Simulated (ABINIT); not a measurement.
# CaF2 (Fluorite): a self-consistent loop beyond G0W0, cycle by cycle, part 3 of 3

Aim: iterate the self-energy on CaF2 (Fluorite) and follow the gap from cycle to cycle.

ABINIT 10.8.3; PBE and many-body steps on it, plane waves. Known limits of the many-body steps: not at the basis limit; coarse k mesh.

So far. Step 10 (evGW, cycle 1): Against G0W0 in ABINIT (4×4×4 mesh, 118 bands, screening to 163.3 eV, Godby-Needs plasmon pole), the gap moves by +1.375 eV. Step 13 (evGW, cycle 2): Against the cycle before, the gap moves by +0.101 eV.

**15. Screening, 4×4×4 mesh, 118 bands, screening to 163.3 eV**

This step: RPA screening on PBE from quasiparticle energies, plane waves, norm-conserving pseudopotentials.

The input, run.abi:

```
acell 3*1.0 Angstrom
rprim 
  0.000000000000 2.731000000000 2.731000000000
  2.731000000000 0.000000000000 2.731000000000
  2.731000000000 2.731000000000 -0.000000000000
ntypat 2
znucl 20 9
natom 3
typat 1 2 2
xred 
  0.000000000000 0.000000000000 0.000000000000
  0.250000000000 0.250000000000 0.250000000000
  0.750000000000 0.750000000000 0.750000000000
pp_dirpath "pseudos"
pseudos "Ca.upf, F.upf"
ecut 36
ngkpt 4 4 4
nshiftk 1
shiftk 0 0 0
kptopt 1
chksymbreak 0
istwfk *1
occopt 1
irdwfk 1
optdriver 3
nband 118
ecuteps 6
inclvkb 2
awtr 1
symchi 1
irdqps 1
gwcalctyp 10
nqptdm 7
qptdm 
  0.2500000000 0.0000000000 0.0000000000
  0.5000000000 0.0000000000 0.0000000000
  0.2500000000 0.2500000000 0.0000000000
  0.5000000000 0.2500000000 0.0000000000
  -0.2500000000 0.2500000000 0.0000000000
  0.5000000000 0.5000000000 0.0000000000
  -0.2500000000 0.5000000000 0.2500000000
indata_prefix "in"
outdata_prefix "out"
tmpdata_prefix "tmp"
```

The input, mrgscr.stdin:

```
2
merged
q0_SCR
out_SCR
1
```

Run with:

```bash
$ OMP_NUM_THREADS=1 mpirun -n 4 abinit run.abi > log; mrgscr < mrgscr.stdin
```

The log of the run:

```text
.Version 10.8.3 of ABINIT. v10.8.2 released Aug 2026.

 Symmetries : space group Fm -3 m (#225); Bravais cF (face-center cubic)
[... echo of the input left out ...]
== DATASET  1 ==================================================================
-   mpi_nproc: 4, omp_nthreads: 1 (-1 if OMP is not activated)

--- !DatasetInfo
iteration_state: {dtset: 1, }
dimensions: {natom: 3, nkpt: 8, mband: 118, nsppol: 1, nspinor: 1, nspden: 1, mpw: 2874, }
cutoff_energies: {ecut:  36.0, pawecutdg:  -1.0, }
[...]
q-point number  1        q = ( 0.250000, 0.000000, 0.000000) [r.l.u.]
--------------------------------------------------------------------------------
[... chi0 elements left out ...]
  Average fulfillment of the sum rule on Im[epsilon] for q-point    2 :     84.22  [%]

--------------------------------------------------------------------------------
  q-point number  2        q = ( 0.500000, 0.000000, 0.000000) [r.l.u.]
--------------------------------------------------------------------------------
[... chi0 elements left out ...]
  Average fulfillment of the sum rule on Im[epsilon] for q-point    3 :     77.97  [%]

 [... 5 further q-points ...]
```

Wall time 24 s (4 MPI ranks of Arm Neoverse V1, shared host); peak memory 0.72 GiB; 96 s of CPU time.

This step gave:

* plasma frequency: 28.50 eV
* plane waves in the screening matrix: 181

This screening reads the quasiparticle levels of the cycle before.

**16. evGW, cycle 3**

This step: evGW on PBE, plane waves, norm-conserving pseudopotentials.

run.abi: that of step 15 with these lines changed.

```diff
@@ -24,12 +24,10 @@
 irdwfk 1
-optdriver 3
+optdriver 4
 nband 118
-ecuteps 6
-inclvkb 2
-awtr 1
-symchi 1
-irdqps 1
 gwcalctyp 10
-nqptdm 7
-qptdm 
+ecutsigx 36
+symsigma 1
+nkptgw 8
+kptgw 
+  0.0000000000 0.0000000000 0.0000000000
   0.2500000000 0.0000000000 0.0000000000
@@ -41,2 +39,15 @@
   -0.2500000000 0.5000000000 0.2500000000
+bdgw 
+  7 18
+  7 18
+  7 18
+  7 18
+  7 18
+  7 18
+  7 18
+  7 18
+ecuteps 6
+irdscr 1
+ppmodel 1
+irdqps 1
 indata_prefix "in"
```

Run with:

```bash
$ OMP_NUM_THREADS=1 mpirun -n 4 abinit run.abi > log
```

The log of the run:

```text
.Version 10.8.3 of ABINIT. v10.8.2 released Aug 2026.

 Symmetries : space group Fm -3 m (#225); Bravais cF (face-center cubic)
[... echo of the input left out ...]
== DATASET  1 ==================================================================
-   mpi_nproc: 4, omp_nthreads: 1 (-1 if OMP is not activated)

--- !DatasetInfo
iteration_state: {dtset: 1, }
dimensions: {natom: 3, nkpt: 8, mband: 118, nsppol: 1, nspinor: 1, nspden: 1, mpw: 2874, }
cutoff_energies: {ecut:  36.0, pawecutdg:  -1.0, }
[...]
.  kptgw no:  3; Maximum DeltaE = (   0.004  -0.000) for band index:  5
[...]
.  kptgw no:  7; Maximum DeltaE = (   0.003  -0.000) for band index:  1
.  kptgw no:  8; Maximum DeltaE = (  -0.006   0.000) for band index: 12

== END DATASET(S) ==============================================================
================================================================================

 -outvars: echo values of variables after computation  --------
           etotal      0.0000000000E+00
            nband         118
             nkpt           8
          spgroup         225
 [... the other variables as echoed above ...]

 Calculation completed.
```

Run time: 1.8 min. Hardware: 4 MPI ranks; peak memory 1 GiB; 7 min of CPU time.

This step gave:

* quasiparticle gap on the mesh: 11.75 eV
* gap of the density functional on the mesh: 7.332 eV
* k of the valence top: 0.5, 0.5, 0
* k of the conduction bottom: 0, 0, 0
* least direct quasiparticle gap on the computed points: 12.08 eV

Against the cycle before, the gap moves by +0.011 eV.

**17. Screening, 4×4×4 mesh, 118 bands, screening to 163.3 eV**

This step: RPA screening on PBE, plane waves, norm-conserving pseudopotentials.

The input, run.abi:

```
acell 3*1.0 Angstrom
rprim 
  0.000000000000 2.731000000000 2.731000000000
  2.731000000000 0.000000000000 2.731000000000
  2.731000000000 2.731000000000 -0.000000000000
ntypat 2
znucl 20 9
natom 3
typat 1 2 2
xred 
  0.000000000000 0.000000000000 0.000000000000
  0.250000000000 0.250000000000 0.250000000000
  0.750000000000 0.750000000000 0.750000000000
pp_dirpath "pseudos"
pseudos "Ca.upf, F.upf"
ecut 36
ngkpt 4 4 4
nshiftk 1
shiftk 0 0 0
kptopt 1
chksymbreak 0
istwfk *1
occopt 1
irdwfk 1
optdriver 3
nband 118
ecuteps 6
inclvkb 2
awtr 1
symchi 1
gwcalctyp 10
mbpt_sciss 5.764 eV
nqptdm 1
qptdm 
  0 0 0
indata_prefix "in"
outdata_prefix "out"
tmpdata_prefix "tmp"
```

The log of the run:

```text
.Version 10.8.3 of ABINIT. v10.8.2 released Aug 2026.

 Symmetries : space group Fm -3 m (#225); Bravais cF (face-center cubic)
[... echo of the input left out ...]
== DATASET  1 ==================================================================
-   mpi_nproc: 4, omp_nthreads: 1 (-1 if OMP is not activated)

--- !DatasetInfo
iteration_state: {dtset: 1, }
dimensions: {natom: 3, nkpt: 8, mband: 118, nsppol: 1, nspinor: 1, nspden: 1, mpw: 2874, }
cutoff_energies: {ecut:  36.0, pawecutdg:  -1.0, }
[...]
[... chi0 elements left out ...]
 For q-point:  0.000010 0.000020 0.000030
  dielectric constant =   1.8656
  dielectric constant without local fields =   1.9877

  Average fulfillment of the sum rule on Im[epsilon] for q-point    1 :     74.53  [%]
[... wings left out ...]
== END DATASET(S) ==============================================================
================================================================================

 -outvars: echo values of variables after computation  --------
           etotal      0.0000000000E+00
            nband         118
             nkpt           8
          spgroup         225
 [... the other variables as echoed above ...]

 Calculation completed.
```

Wall time 6.5 s (4 MPI ranks); peak memory 0.75 GiB.

Numbers from this step:

* ε∞ with local fields, on this mesh, along the program's q direction: 1.866
* the same without local fields: 1.988
* plasma frequency: 28.50 eV
* plane waves in the screening matrix: 181

This screening uses the functional's bands under a rigid shift, the mean opening of the cycle before.

**18. Screening, 4×4×4 mesh, 118 bands, screening to 163.3 eV**

This step: RPA screening on PBE from quasiparticle energies, plane waves, norm-conserving pseudopotentials.

run.abi: that of step 17 with these lines changed.

```diff
@@ -30,7 +30,13 @@
 symchi 1
+irdqps 1
 gwcalctyp 10
-mbpt_sciss 5.764 eV
-nqptdm 1
+nqptdm 7
 qptdm 
-  0 0 0
+  0.2500000000 0.0000000000 0.0000000000
+  0.5000000000 0.0000000000 0.0000000000
+  0.2500000000 0.2500000000 0.0000000000
+  0.5000000000 0.2500000000 0.0000000000
+  -0.2500000000 0.2500000000 0.0000000000
+  0.5000000000 0.5000000000 0.0000000000
+  -0.2500000000 0.5000000000 0.2500000000
 indata_prefix "in"
```

mrgscr.stdin is that of step 15.

Run with:

```bash
$ OMP_NUM_THREADS=1 mpirun -n 4 abinit run.abi > log; mrgscr < mrgscr.stdin
```

The log of the run:

```text
.Version 10.8.3 of ABINIT. v10.8.2 released Aug 2026.

 Symmetries : space group Fm -3 m (#225); Bravais cF (face-center cubic)
[... echo of the input left out ...]
== DATASET  1 ==================================================================
-   mpi_nproc: 4, omp_nthreads: 1 (-1 if OMP is not activated)

--- !DatasetInfo
iteration_state: {dtset: 1, }
dimensions: {natom: 3, nkpt: 8, mband: 118, nsppol: 1, nspinor: 1, nspden: 1, mpw: 2874, }
cutoff_energies: {ecut:  36.0, pawecutdg:  -1.0, }
[...]
q-point number  1        q = ( 0.250000, 0.000000, 0.000000) [r.l.u.]
--------------------------------------------------------------------------------
[... chi0 elements left out ...]
  Average fulfillment of the sum rule on Im[epsilon] for q-point    2 :     84.24  [%]

--------------------------------------------------------------------------------
  q-point number  2        q = ( 0.500000, 0.000000, 0.000000) [r.l.u.]
--------------------------------------------------------------------------------
[... chi0 elements left out ...]
  Average fulfillment of the sum rule on Im[epsilon] for q-point    3 :     77.98  [%]

 [... 5 further q-points ...]
```

The job ended after 24 s (4 MPI ranks; peak memory 0.72 GiB).

This step gave:

| Item | Value |
| --- | --- |
| plasma frequency | 28.50 eV |
| plane waves in the screening matrix | 181 |

This screening reads the quasiparticle levels of the cycle before.

**19. evGW, cycle 4**

This step: evGW on PBE, plane waves, norm-conserving pseudopotentials.

run.abi: that of step 18 with these lines changed.

```diff
@@ -24,12 +24,10 @@
 irdwfk 1
-optdriver 3
+optdriver 4
 nband 118
-ecuteps 6
-inclvkb 2
-awtr 1
-symchi 1
-irdqps 1
 gwcalctyp 10
-nqptdm 7
-qptdm 
+ecutsigx 36
+symsigma 1
+nkptgw 8
+kptgw 
+  0.0000000000 0.0000000000 0.0000000000
   0.2500000000 0.0000000000 0.0000000000
@@ -41,2 +39,15 @@
   -0.2500000000 0.5000000000 0.2500000000
+bdgw 
+  7 18
+  7 18
+  7 18
+  7 18
+  7 18
+  7 18
+  7 18
+  7 18
+ecuteps 6
+irdscr 1
+ppmodel 1
+irdqps 1
 indata_prefix "in"
```

Run with:

```bash
$ OMP_NUM_THREADS=1 mpirun -n 4 abinit run.abi > log
```

The log of the run:

```text
.Version 10.8.3 of ABINIT. v10.8.2 released Aug 2026.

 Symmetries : space group Fm -3 m (#225); Bravais cF (face-center cubic)
[... echo of the input left out ...]
== DATASET  1 ==================================================================
-   mpi_nproc: 4, omp_nthreads: 1 (-1 if OMP is not activated)

--- !DatasetInfo
iteration_state: {dtset: 1, }
dimensions: {natom: 3, nkpt: 8, mband: 118, nsppol: 1, nspinor: 1, nspden: 1, mpw: 2874, }
cutoff_energies: {ecut:  36.0, pawecutdg:  -1.0, }
[...]
.  kptgw no:  3; Maximum DeltaE = (   0.000   0.000) for band index:  1
[...]
.  kptgw no:  7; Maximum DeltaE = (   0.000   0.000) for band index:  2
.  kptgw no:  8; Maximum DeltaE = (  -0.001   0.000) for band index: 12

== END DATASET(S) ==============================================================
================================================================================

 -outvars: echo values of variables after computation  --------
           etotal      0.0000000000E+00
            nband         118
             nkpt           8
          spgroup         225
 [... the other variables as echoed above ...]

 Calculation completed.
```

It took 1.8 min on 4 MPI ranks; peak memory 1 GiB.

This step gave:

| Property | Result |
| --- | --- |
| quasiparticle gap on the mesh | 11.76 eV |
| gap of the density functional on the mesh | 7.332 eV |
| k of the valence top | 0.5, 0.5, 0 |
| k of the conduction bottom | 0, 0, 0 |
| least direct quasiparticle gap on the computed points | 12.08 eV |

Against the cycle before, the gap moves by +0.001 eV.

**20. The runs together**

Times are wall times on 4 MPI ranks of Arm Neoverse V1, shared host, good to a factor of about two. A run's time includes the screening step that it read.

| run | mesh | bands | screening cutoff (eV) | DFT gap (eV) | gap on the mesh (eV) | direct (eV) | ε∞ used | time |
| --- | --- | --- | --- | --- | --- | --- | --- | --- |
| G0W0 | 4×4×4 | 118 | 163.3 | 7.332 | 10.268 | 10.590 | 2.18 | 37 s |
| evGW0, cycle 1 | 4×4×4 | 118 | 163.3 | 7.332 | 10.835 | 11.171 | 2.18 | 2.2 min |
| evGW0, cycle 2 | 4×4×4 | 118 | 163.3 | 7.332 | 10.787 | 11.110 | 2.18 | 2.2 min |
| evGW0, cycle 3 | 4×4×4 | 118 | 163.3 | 7.332 | 10.779 | 11.104 | 2.18 | 2.2 min |
| evGW, cycle 1 | 4×4×4 | 118 | 163.3 | 7.332 | 11.643 | 11.970 | 1.91 | 2.3 min |
| evGW, cycle 2 | 4×4×4 | 118 | 163.3 | 7.332 | 11.744 | 12.070 | 1.87 | 2.3 min |
| evGW, cycle 3 | 4×4×4 | 118 | 163.3 | 7.332 | 11.755 | 12.082 | 1.87 | 2.3 min |
| evGW, cycle 4 | 4×4×4 | 118 | 163.3 | 7.332 | 11.756 | 12.082 | 1.87 | 2.3 min |

**21. What came out**

| Property | Result |
| --- | --- |
| G0W0 | 10.268 eV |
| evGW0, cycle 1 | 10.835 eV |
| evGW0, cycle 2 | 10.787 eV |
| evGW0, cycle 3 | 10.779 eV |
| evGW, cycle 1 | 11.643 eV |
| evGW, cycle 2 | 11.744 eV |
| evGW, cycle 3 | 11.755 eV |
| evGW, cycle 4 | 11.756 eV |
| known limits | not at the basis limit; coarse k mesh |

In words: Only the bands that the input lists are updated; the others, empty or deep, keep the functional's energies or take a rigid shift. The evGW loop starts from the last levels of evGW0, so its cycles and time come on top of those. evGW0 ends at 10.78 eV, +0.51 eV from G0W0, after 3 cycles that took 5.3 min beside the first screening; the last moved the gap by 0.008 eV. evGW ends at 11.76 eV, +1.49 eV from G0W0, after 4 cycles that took 9.1 min beside the first screening; the last moved the gap by 0.001 eV. The first cycle of evGW0 takes the full correction, without the factor Z, so it overshoots the one-shot value. Bands and cutoff are finite, so the gap is not at the basis limit. The miss can reach some tenths of an eV and take either sign; the mesh is an error of its own. The 4×4×4 mesh is coarse for this cell, which bears on the long-range parts of exchange and screening. In the updated screening the q = 0 part is built from Kohn-Sham bands under a rigid shift, the other q from the quasiparticle levels.

[Paths, hosts, dates, memory and timing lines, banners, echoed tables and standing remarks are left out of the program output.]

[Logs are printed without paths, hosts, clocks, repeated set-up lines and the standing remarks that a program may print on its own settings, such as how far it seeks lower states.]

[Runs of the session that timed out or met a known fault of the program may be left out.]

[Hosts, paths, dates, database ids (printed as entryN), source tags and the programs' standing remarks are cut or masked in the printed files.]

[G0W0 gaps are taken among the corrected bands and points alone; a level outside them can change the order at an edge.]

[Where the unnamed code stands beside ABINIT at settings called matched, ABINIT's density can come from a denser mesh and the files from another edition; pairs whose starting gaps differed by over 0.03 eV were left out, so agreement reads better than it is.]
